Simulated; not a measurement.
## Sb (Pm-3m, 1 atom in the cell): phonon inputs changed

Wanted: the effect of changed and faulty phonon settings on Sb (Pm-3m, 1 atom in the cell).

Main program and level: unnamed code; DFT PBEsol, scalar-relativistic, plane waves, norm-conserving pseudopotentials.

This is not the structure that Sb takes at ambient pressure and room temperature (space group No. 166); it is a model or a phase of other conditions.

### 1. The starting structure

Symmetry: Pm-3m, No. 221, cubic system. Conventional cell: a = 3.060 Å, b = 3.060 Å, c = 3.060 Å, α = 90.00°, β = 90.00°, γ = 90.00°. Nearest to Sb lie 6 Sb at 3.06 Å.

Coordinates:

```cif
data_structure
_symmetry_space_group_name_H-M 'P 1'
_symmetry_Int_Tables_number 1
_cell_length_a 3.0602
_cell_length_b 3.0602
_cell_length_c 3.0602
_cell_angle_alpha 90.000
_cell_angle_beta 90.000
_cell_angle_gamma 90.000
_cell_volume 28.66
loop_
_atom_site_label
_atom_site_type_symbol
_atom_site_fract_x
_atom_site_fract_y
_atom_site_fract_z
_atom_site_occupancy
Sb1 Sb 0.00000 0.00000 0.00000 1
```

### 2. The dispersion

The cell comes from relaxations at this level that are not shown. Stability and thermal properties need the whole zone. Linear response on a 4×4×4 q mesh gives force constants as far as a supercell of that size would.

input.yaml

```yaml
crystal:
  lattice:
    - [3.0602051925, 0.0, 0.0]
    - [0.0, 3.0602051925, 0.0]
    - [0.0, 0.0, 3.0602051925]
  atoms:
    - { symbol: Sb, position: [0.0, 0.0, 0.0] }
kpoints:
  mp_grid: { grid: [12, 12, 12] }
hamiltonian:
  xc: pbesol
  pseudopotentials: { kind: nc }
scf:
  occupations: { method: methfessel_paxton, width: 0.15 }
output:
  eigenvalues: true
phonons:
  method: dfpt
  qmesh: [4, 4, 4]
  temperatures: { t_max: 1000, t_step: 50 }
  qpath:
    path:
      - [[0.0, 0.0, 0.0], [0.0, 0.5, 0.0], [0.5, 0.5, 0.0], [0.0, 0.0, 0.0], [0.5, 0.5, 0.5], [0.0, 0.5, 0.0]]
      - [[0.5, 0.5, 0.5], [0.5, 0.5, 0.0]]
    npoints: 10
```

Launch:

```sh
dft run input.yaml --threads 4 --pin off --max-ram 7168MiB --backend cpu --events-out ev --progress --plain --runs-dir out
```

Numbers of over 12 decimals in the logs are rounded to 6 here.

The program printed:

```text
Engine: dft, aarch64-unknown-linux-gnu
Pseudopotentials: kind: nc
Pseudopotential: Sb, nc, valence charge 15, recommended cutoff 1088.45545 eV (normal), Sb.nc.paw (PseudoDojo's, or run here from an input of PseudoDojo's: the run reads no file of this project's for it)
Functional definition: PBEsol
  exchange = pbesol_x
  correlation = pbesol_c
Crystal: 1 atoms, lattice volume = 28.658 Å³
Basis set: ecut = 1088.45545 eV, 2325 PW (Γ), exchange–correlation on 72×72×72 points (8 copies of the dense FFT grid, shifted against one another)
Bands: 12, of which v1, the nominal top of the filled ones, is band 8 counted from 1 (7 counted from 0)
Symmetry: 48 space group operations
k-points: 84 of 1728
Non-local potential: Sb, projectors of the file, l = 0: 2, l = 1: 2, l = 2: 2, l = 3: 2
Initial density: superposition of atomic densities (chi_scale 0.1, normalization cell)
Initial wavefunctions: pseudopotential atomic-orbital guess
Functional: x = pbesol(κ = 0.804, μ = 0.123457), c = pbesol(β = 0.046)
SCF iter   1: F=—  HF=-2469.728739 eV  |F-HF|=—  |Δ(HF+E_count)|=         —  Δρ=1.25e-2  dr2=3.61e-2  ethr=3.10e-3  ⟨swp⟩=5.5  Hψ=6371  notcnv=0
preconditioner: auto → none  [metal: Δε(μ)=0.092 eV  Ē_g=12.394 eV  σ=0.150 eV  W_gap=0.47  n_scr=6 (ndim 8)  ℏωp=15.5 eV  f_vac=0.000  D(μ)=0.78/eV (n_scr^D=6)  sad-step TF]
SCF iter   2: F=—  HF=-2469.725874 eV  |F-HF|=—  |Δ(HF+E_count)|=   2.86e-3  S|Δr|=    0.00e0  Δρ=8.11e-3  dr2=1.49e-2  ethr=2.41e-4  ⟨swp⟩=1.2  Hψ=1695  notcnv=0
SCF iter   3: F=—  HF=-2469.724520 eV  |F-HF|=—  |Δ(HF+E_count)|=   1.35e-3  S|Δr|=    0.00e0  Δρ=4.75e-4  dr2=6.13e-5  ethr=9.95e-5  ⟨swp⟩=1.4  Hψ=1145  notcnv=0
SCF iter   4: F=—  HF=-2469.724575 eV  |F-HF|=—  |Δ(HF+E_count)|=   5.48e-5  S|Δr|=    0.00e0  Δρ=2.92e-4  dr2=8.60e-6  ethr=4.09e-7  ⟨swp⟩=2.0  Hψ=1608  notcnv=0
SCF iter   5: F=—  HF=-2469.724578 eV  |F-HF|=—  |Δ(HF+E_count)|=   2.51e-6  S|Δr|=    0.00e0  Δρ=7.45e-5  dr2=6.03e-7  ethr=5.73e-8  ⟨swp⟩=2.0  Hψ=1594  notcnv=0
SCF iter   6: F=—  HF=-2469.724585 eV  |F-HF|=—  |Δ(HF+E_count)|=   7.53e-6  S|Δr|=    0.00e0  Δρ=3.43e-5  dr2=1.17e-7  ethr=4.02e-9  ⟨swp⟩=2.1  Hψ=1556  notcnv=0
SCF iter   7: F=—  HF=-2469.724585 eV  |F-HF|=—  |Δ(HF+E_count)|=   5.43e-8  S|Δr|=    0.00e0  Δρ=4.54e-6  dr2=2.12e-9  ethr=7.80e-10  ⟨swp⟩=2.0  Hψ=1404  notcnv=0
SCF iter   8: F=—  HF=-2469.724585 eV  |F-HF|=—  |Δ(HF+E_count)|=   1.25e-9  S|Δr|=    0.00e0  Δρ=5.71e-7  dr2=4.33e-11  ethr=1.41e-11  ⟨swp⟩=2.0  Hψ=1495  notcnv=0
SCF iter   9: F=-2469.724585 eV  HF=-2469.724585 eV  |F-HF|=4.55e-13  |Δ(HF+E_count)|=  2.68e-11  S|Δr|=    0.00e0  Δρ=6.56e-8  dr2=3.70e-13  ethr=1.00e-12  ⟨swp⟩=8.3  Hψ=5586  notcnv=0
SCF 1 converged in 9 iterations: F = -2469.724585 eV  dr2 = 3.70e-13
NSCF: frozen V_eff on 84 k-points
WARN: eigensolver did not converge in 17 slots of this pass, the one above among them; of largest residual over every band (k=18): 1 band(s) unlocked (lowest unlocked band 11, counted from 0; max residual 5.70e-4 eV among the unlocked bands, 5.70e-4 eV over every band); of lowest unlocked band (k=3): band 11
NSCF: frozen V_eff on 196 k-points
DFPT response loops at q = (0, 0, 0) (fractional): preconditioner auto → Kerker (q_TF=auto, 2.449 Å⁻¹) (partly filled bands, converged f_vac=0.000); β = 1.00, the filter's whole step (`scf.mixing.beta` (0.50) is not read by the response loops under this deck's `scf.mixing.preconditioner`; to damp them name `kerker` or `kerker_dos`, under which they read `scf.mixing.beta`, and type it under 1.00, their step now; both keys bind the ground state too); Broyden in place of MSR1
NSCF: frozen V_eff on 1176 k-points
DFPT response loops at q = (0, 0, 0.25) (fractional): mixed as the last ones told, above
NSCF: frozen V_eff on 686 k-points
DFPT response loops at q = (0, 0, -0.5) (fractional): mixed as the last ones told, above
NSCF: frozen V_eff on 2016 k-points
DFPT response loops at q = (0, 0.25, 0.25) (fractional): mixed as the last ones told, above
NSCF: frozen V_eff on 1176 k-points
DFPT response loops at q = (0, 0.25, -0.5) (fractional): mixed as the last ones told, above
NSCF: frozen V_eff on 686 k-points
DFPT response loops at q = (0, -0.5, -0.5) (fractional): mixed as the last ones told, above
NSCF: frozen V_eff on 1872 k-points
DFPT response loops at q = (0.25, 0.25, 0.25) (fractional): mixed as the last ones told, above
NSCF: frozen V_eff on 2016 k-points
DFPT response loops at q = (0.25, 0.25, -0.5) (fractional): mixed as the last ones told, above
NSCF: frozen V_eff on 1176 k-points
DFPT response loops at q = (0.25, -0.5, -0.5) (fractional): mixed as the last ones told, above
NSCF: frozen V_eff on 392 k-points
DFPT response loops at q = (-0.5, -0.5, -0.5) (fractional): mixed as the last ones told, above
SCF converged after 9 iterations
Stability not checked: this state was not tested for a lower state beside it, because cold or Methfessel-Paxton smearing, or corrected tetrahedra, fill the levels in a way that the test cannot read (fill_not_monotonic; see scf.lower_state_search)
Free energy (F): -2469.724585 eV
Harris-Foulkes:  -2469.724585 eV  (|F-HF|=4.55e-13)
Internal energy: -2469.724077 eV  (E = F + TS)
E sigma→0 (E₀):  -2469.724458 eV
Entropy (-TS):   -0.000509 eV (-0.509 meV/atom)
Fermi energy:    10.999991 eV
--- Per-component energies (eV) ---
  E_band       = -153.486293
  E_kinetic    = 1449.385843
  E_local      = -1085.980896  (includes V_loc(G=0)·N_el)
  E_nonlocal   = -1299.900006
  E_hartree    = 580.027066
  E_xc         = -611.295115
  E_vxc        = -377.045359  (∫ρ·V_xc dr)
  E_ewald      = -1501.960969
  E_smearing   = -0.000509  (= −TS)
  E_closure    = 0.000000  (closes the sum)
  Σ components = -2469.724585   (vs F -2469.724585, Δ=0.00e0)
--- Band table (eV; the first three rows and the last of 84) ---
  k-point 0: bands = [... 4 lower, -18.0861, -1.8138, 14.2588, 14.2588, 14.2588, 18.1072, 18.1072, 19.2839]
  k-point 1: bands = [... 4 lower, -18.0858, -1.7089, 12.9941, 14.3634, 14.3634, 18.1939, 18.7728, 20.1459]
  k-point 2: bands = [... 4 lower, -18.0851, -1.3974, 10.8790, 14.6668, 14.6668, 18.4532, 19.1833, 22.6236]
  k-point 83: bands = [... 4 lower, -18.0015, 6.5597, 9.2180, 9.2180, 9.2180, 15.7282, 15.7282, 15.7282]
--- Phonons (Γ-DFPT): 1 representative perturbation + reference (Σ response iterations 3) ---
  ASR residual: 1.371e-4 → 0.000e0 eV/Å²; symmetrization residual: 8.132e-20 eV/Å²
  ASR residual per site (eV/Å²): 1.37e-4
  Γ frequencies (cm⁻¹): 0.00 0.00 0.00
--- Phonons (arbitrary-q DFPT): 10 irreducible q on the 4×4×4 mesh ---
  q = [0.0000, 0.0000, 0.0000] (star 1, of the zone-centre solve; hermiticity 1.61e-25, symmetrization 5.93e-16): 0.00 0.00 0.00
  q = [0.0000, 0.0000, 0.2500] (star 6, 2 solved perturbations in 924 linear systems a pass and spin channel, the states on 588 of 1728 k-point pairs; hermiticity 1.08e-12, symmetrization 3.49e-12, the responses' own estimated error 4.1e-4 eV/Å²): 29.91 29.91 96.38
  q = [0.0000, 0.0000, -0.5000] (star 3, 2 solved perturbations in 539 linear systems a pass and spin channel, the states on 343 of 1728 k-point pairs; hermiticity 2.43e-14, symmetrization 4.54e-12, the responses' own estimated error 3.5e-4 eV/Å²): 35.43 35.43 103.47
  q = [0.0000, 0.2500, 0.2500] (star 12, 2 solved perturbations in 1554 linear systems a pass and spin channel, the states on 1008 of 1728 k-point pairs; hermiticity 3.68e-14, symmetrization 4.10e-12, the responses' own estimated error 4.4e-4 eV/Å²): 43.04 99.03 117.86
  q = [0.0000, 0.2500, -0.5000] (star 12, 3 solved perturbations on 588 of 1728 k-point pairs; hermiticity 6.24e-14, symmetrization 3.07e-14, the responses' own estimated error 3.6e-4 eV/Å²): 46.79 86.09 109.39
  q = [0.0000, -0.5000, -0.5000] (star 3, 2 solved perturbations in 539 linear systems a pass and spin channel, the states on 343 of 1728 k-point pairs; hermiticity 2.64e-13, symmetrization 4.32e-12, the responses' own estimated error 3.5e-4 eV/Å²): 45.83 86.76 86.76
  q = [0.2500, 0.2500, 0.2500] (star 8, 1 solved perturbation on 936 of 1728 k-point pairs; hermiticity 1.35e-13, symmetrization 4.12e-12, the responses' own estimated error 4.4e-4 eV/Å²): 108.05 108.05 126.84
  q = [0.2500, 0.2500, -0.5000] (star 12, 2 solved perturbations in 1554 linear systems a pass and spin channel, the states on 1008 of 1728 k-point pairs; hermiticity 2.21e-14, symmetrization 2.62e-12, the responses' own estimated error 3.5e-4 eV/Å²): 74.43 105.99 115.65
  q = [0.2500, -0.5000, -0.5000] (star 6, 2 solved perturbations in 924 linear systems a pass and spin channel, the states on 588 of 1728 k-point pairs; hermiticity 3.15e-13, symmetrization 3.63e-12, the responses' own estimated error 3.5e-4 eV/Å²): 50.34 50.34 105.91
  q = [-0.5000, -0.5000, -0.5000] (star 1, 1 solved perturbation on 196 of 1728 k-point pairs; hermiticity 2.54e-13, symmetrization 4.39e-12, the responses' own estimated error 1.6e-4 eV/Å²): -131.65 -131.65 -131.65
  sum rule: each row above includes the acoustic sum rule's correction from the zone centre's row sums; it moved no ω² by more than (0.55 cm⁻¹)²
  mesh force constants: q→R imaginary residual 0.00e0; ASR residual 1.371e-4 → 0.000e0 eV/Å²; symmetrization residual 4.441e-15 eV/Å²
  interpolated dispersion: 62 rows × 3 modes
  density of states and harmonic sums: on the 20×20×20 q-mesh, interpolated from the force constants of a 4×4×4 supercell (no non-analytic term)
  largest difference from the sums on the solved wave vectors: F 1.57e-2 eV, S 1.66e-5 and C_V 3.01e-6 eV/K
  zero-point energy: 0.015460 eV/cell   skipped modes (ω ≤ 0): 54, of them read as no rigid motion or as one in doubt: 51 (1.031e-1 modes/cell left out, lowest -131.65 cm⁻¹)   left out of the sums: 3.45e-2 of the cell's modes: C_V's classical limit lies that fraction below 3 k_B per atom; for a crystal, a wire or a layer, F and S can be off by more, and a phonons.interpolated_qmesh denser along its periods is the remedy for the sampling
```

Run time: 2.6 min. Hardware: 4 threads of Arm Neoverse V2, shared host; peak memory 2.6 GiB.

Reading the cycles: dr2 is the Hartree energy of the density residual (eV), the measure of convergence; HF is the Harris–Foulkes estimate of the energy, which meets the free energy F at convergence.

Numbers from this step:

```yaml
volume_per_atom: 28.66 Å³
gap_on_the_k_mesh: 0 eV
sum_rule_residual_before_enforcement: 1.37e-4 eV/Å²
lowest_frequency_on_the_path: -131.7 cm⁻¹
highest_frequency_on_the_path_or_at_a_solved_wavevector: 126.8 cm⁻¹
lowest_mode_on_the_q_mesh_acoustic_modes_at_gamma_apart: -131.7 cm⁻¹
```

Frequencies (cm⁻¹) solved at each irreducible wavevector; negative means imaginary. Frequencies by wavevector, by row:

| q in reciprocal lattice units | star | mode 1 | mode 2 | mode 3 |
| --- | --- | --- | --- | --- |
| 0 0 0 | 1 | 0 | 0 | 0 |
| 0 0 0.25 | 6 | 29.9 | 29.9 | 96.4 |
| 0 0 -0.5 | 3 | 35.4 | 35.4 | 103.5 |
| 0 0.25 0.25 | 12 | 43 | 99 | 117.9 |
| 0 0.25 -0.5 | 12 | 46.8 | 86.1 | 109.4 |
| 0 -0.5 -0.5 | 3 | 45.8 | 86.8 | 86.8 |
| 0.25 0.25 0.25 | 8 | 108 | 108 | 126.8 |
| 0.25 0.25 -0.5 | 12 | 74.4 | 106 | 115.7 |
| 0.25 -0.5 -0.5 | 6 | 50.3 | 50.3 | 105.9 |
| -0.5 -0.5 -0.5 | 1 | -131.7 | -131.7 | -131.7 |

Symmetry leaves 10 wavevectors to solve. The lowest mode among them, the acoustic zeros apart, lies at q = (-0.5, -0.5, -0.5) and is imaginary, 131.7i cm⁻¹, so the energy falls along it.

### 3. Test: a typed displacement of 0.08 Å

The change under test: a typed displacement of 0.08 Å. A short step drowns in force noise and a long one picks up anharmonic terms. Against the base run the input also has finite displacements, to which this key belongs, in place of linear response, in a 2×2×2 supercell.

Changes to input.yaml since step 2:

```diff
@@ -17,4 +17,4 @@
 phonons:
-  method: dfpt
-  qmesh: [4, 4, 4]
+  method: fd
+  supercell: [2, 2, 2]
   temperatures: { t_max: 1000, t_step: 50 }
@@ -25 +25,2 @@
     npoints: 10
+  amplitude: 0.08
```

The program printed:

```text
[... 6 set-up lines as in the run before ...]
Crystal: 8 atoms, lattice volume = 229.267 Å³
Basis set: ecut = 1088.45545 eV, 18805 PW (Γ), exchange–correlation on 144×144×144 points (8 copies of the dense FFT grid, shifted against one another)
Bands: 80, of which v1, the nominal top of the filled ones, is band 60 counted from 1 (59 counted from 0)
Symmetry: 384 space group operations
k-points: 20 of 216
[... 1 set-up line as in the run before ...]
Initial density: handed on by an earlier stage of this run
Initial wavefunctions: those handed on with the density
[... 1 set-up line as in the run before ...]
SCF iter   1: F=—  HF=-19757.796681 eV  |F-HF|=—  |Δ(HF+E_count)|=         —  Δρ=4.85e-7  dr2=2.73e-10  ethr=8.33e-12  ⟨swp⟩=3.0  Hψ=3956  notcnv=0
preconditioner: auto → Kerker (q_TF=auto, 2.449 Å⁻¹)  [metal: Δε(μ)=0.099 eV  Ē_g=9.493 eV  σ=0.150 eV  W_gap=0.50  n_scr=56 (ndim 8)  ℏωp=15.5 eV  f_vac=0.000  D(μ)=6.25/eV (n_scr^D=32)]
SCF iter   2: F=-19757.796681 eV  HF=-19757.796681 eV  |F-HF|=5.46e-11  |Δ(HF+E_count)|=  1.06e-10  S|Δr|=    0.00e0  Δρ=2.11e-7  dr2=6.08e-11  ethr=1.00e-12  ⟨swp⟩=3.0  Hψ=4144  notcnv=0
SCF 1 converged in 2 iterations: F = -19757.796681 eV  dr2 = 6.08e-11
Symmetry: 6 space group operations
k-points: 32 of 216 (time reversal used)
[...]
SCF 2 converged in 9 iterations: F = -19757.794273 eV  dr2 = 4.30e-11
the harmonic batch is solved at displacements of 0.04 Å and a dr2 threshold of 1.0e-9 eV too, to whose constants those of the typed 0.08 Å and 1.0e-9 eV are held (scf.occupations.method, Limitations)
[...]
SCF 3 converged in 2 iterations: F = -19757.796681 eV  dr2 = 6.08e-11
[...]
```

The job ended after 94 s (4 threads; peak memory 2.9 GiB).

The run was cut off at the time limit after its SCF cycle had converged; no result of it is taken.

### 4. Test: Fermi-Dirac smearing 0.025 eV

The change under test: Fermi-Dirac smearing 0.025 eV. Smearing changes how the states near the Fermi level or the gap screen a displacement. Against the base run the input also has a 2×2×2 q mesh.

input.yaml, the sections that differ from step 3:

```yaml
scf:
  occupations: { method: fermi_dirac, width: 0.025 }
phonons:
  method: dfpt
  qmesh: [2, 2, 2]
  temperatures: { t_max: 1000, t_step: 50 }
  qpath:
    path:
      - [[0.0, 0.0, 0.0], [0.0, 0.5, 0.0], [0.5, 0.5, 0.0], [0.0, 0.0, 0.0], [0.5, 0.5, 0.5], [0.0, 0.5, 0.0]]
      - [[0.5, 0.5, 0.5], [0.5, 0.5, 0.0]]
    npoints: 10
# crystal, kpoints, hamiltonian, output: as in step 3
```

The program printed:

```text
[...]
Crystal: 1 atoms, lattice volume = 28.658 Å³
Basis set: ecut = 1088.45545 eV, 2325 PW (Γ), exchange–correlation on 72×72×72 points (8 copies of the dense FFT grid, shifted against one another)
Bands: 12, of which v1, the nominal top of the filled ones, is band 8 counted from 1 (7 counted from 0)
[... 1 set-up line as in the run before ...]
k-points: 84 of 1728
[...]
SCF iter   1: F=—  HF=-2469.729176 eV  |F-HF|=—  |Δ(HF+E_count)|=         —  Δρ=1.25e-2  dr2=3.61e-2  ethr=3.10e-3  ⟨swp⟩=5.7  Hψ=6798  notcnv=0
[...]
SCF iter  10: F=-2469.725046 eV  HF=-2469.725046 eV  |F-HF|=9.09e-13  |Δ(HF+E_count)|=  1.68e-11  Δρ=2.00e-8  dr2=4.85e-14  ethr=1.00e-12  ⟨swp⟩=7.8  Hψ=5037  notcnv=0
SCF 1 converged in 10 iterations: F = -2469.725046 eV  dr2 = 4.85e-14
NSCF: frozen V_eff on 84 k-points
[...]
SCF converged after 10 iterations
Free energy (F): -2469.725046 eV
[...]
Internal energy: -2469.723042 eV  (E = F + TS)
E sigma→0 (E₀):  -2469.724044 eV
Entropy (-TS):   -0.002004 eV (-2.004 meV/atom)
Fermi energy:    10.989144 eV
[...]
--- Band table (eV; the first three rows and the last of 84) ---
  k-point 0: bands = [... 4 lower, -18.0849, -1.8134, 14.2592, 14.2592, 14.2592, 18.1075, 18.1075, 19.2841]
  k-point 1: bands = [... 4 lower, -18.0847, -1.7085, 12.9944, 14.3638, 14.3638, 18.1941, 18.7730, 20.1461]
  k-point 2: bands = [... 4 lower, -18.0839, -1.3970, 10.8793, 14.6671, 14.6671, 18.4535, 19.1835, 22.6238]
  k-point 83: bands = [... 4 lower, -18.0004, 6.5603, 9.2184, 9.2184, 9.2184, 15.7283, 15.7283, 15.7283]
[...]
ASR residual: 1.582e-5 → 0.000e0 eV/Å²; symmetrization residual: 3.388e-21 eV/Å²
  ASR residual per site (eV/Å²): 1.58e-5
  Γ frequencies (cm⁻¹): 0.00 0.00 0.00
--- Phonons (arbitrary-q DFPT): 4 irreducible q on the 2×2×2 mesh ---
[...]
interpolated dispersion: 62 rows × 3 modes
[...]
```

Run time: 31 s. Hardware: 4 threads; peak memory 1.1 GiB; 2 min of CPU time.

Numbers from this step:

```yaml
sum_rule_residual_before_enforcement: 1.58e-5 eV/Å²
lowest_frequency_on_the_path: -143.2 cm⁻¹
highest_frequency_on_the_path_or_at_a_solved_wavevector: 84.12 cm⁻¹
lowest_mode_on_the_q_mesh_acoustic_modes_at_gamma_apart: -143.2 cm⁻¹
```

Frequencies (cm⁻¹) solved at each irreducible wavevector; negative means imaginary. Frequencies by wavevector, by row:

| q in reciprocal lattice units | star | mode 1 | mode 2 | mode 3 |
| --- | --- | --- | --- | --- |
| 0 0 0 | 1 | 0 | 0 | 0 |
| 0 0 -0.5 | 3 | 35.5 | 35.5 | 77.4 |
| 0 -0.5 -0.5 | 3 | 45.8 | 84.1 | 84.1 |
| -0.5 -0.5 -0.5 | 1 | -143.2 | -143.2 | -143.2 |

With Fermi-Dirac smearing 0.025 eV the modes at the wavevectors that both meshes hold move by up to 26.1 cm⁻¹.

### 5. Outcome

```json
{
 "highest frequency, base (4×4×4)": "127 cm⁻¹",
 "highest frequency, Fermi-Dirac smearing 0.025 eV (2×2×2)": "84.1 cm⁻¹"
}
```

**Reading.** With a typed displacement of 0.08 Å the run was stopped at its time limit after 94 s, which says nothing on the setting. With Fermi-Dirac smearing 0.025 eV the modes at the wavevectors that both meshes hold move by up to 26.1 cm⁻¹. The base run itself has imaginary modes: it ran to its end, but the structure is not a minimum. With no gap, or one that is small against the smearing, the frequencies hang on the k mesh and the smearing, most of all near Kohn anomalies. Spin-orbit coupling is left out, which can matter for the heavy elements here. A phonon run warned that its eigensolver left some bands unconverged in a pass. These are harmonic frequencies at zero temperature: anharmonic shifts, linewidths and thermal expansion are left out.

[Logs are printed without paths, hosts, clocks, repeated set-up lines and the standing remarks that a program may print on its own settings, such as how far it seeks lower states.]

[Hosts, paths, dates, database ids (printed as entryN), source tags and the programs' standing remarks are cut or masked in the printed files.]
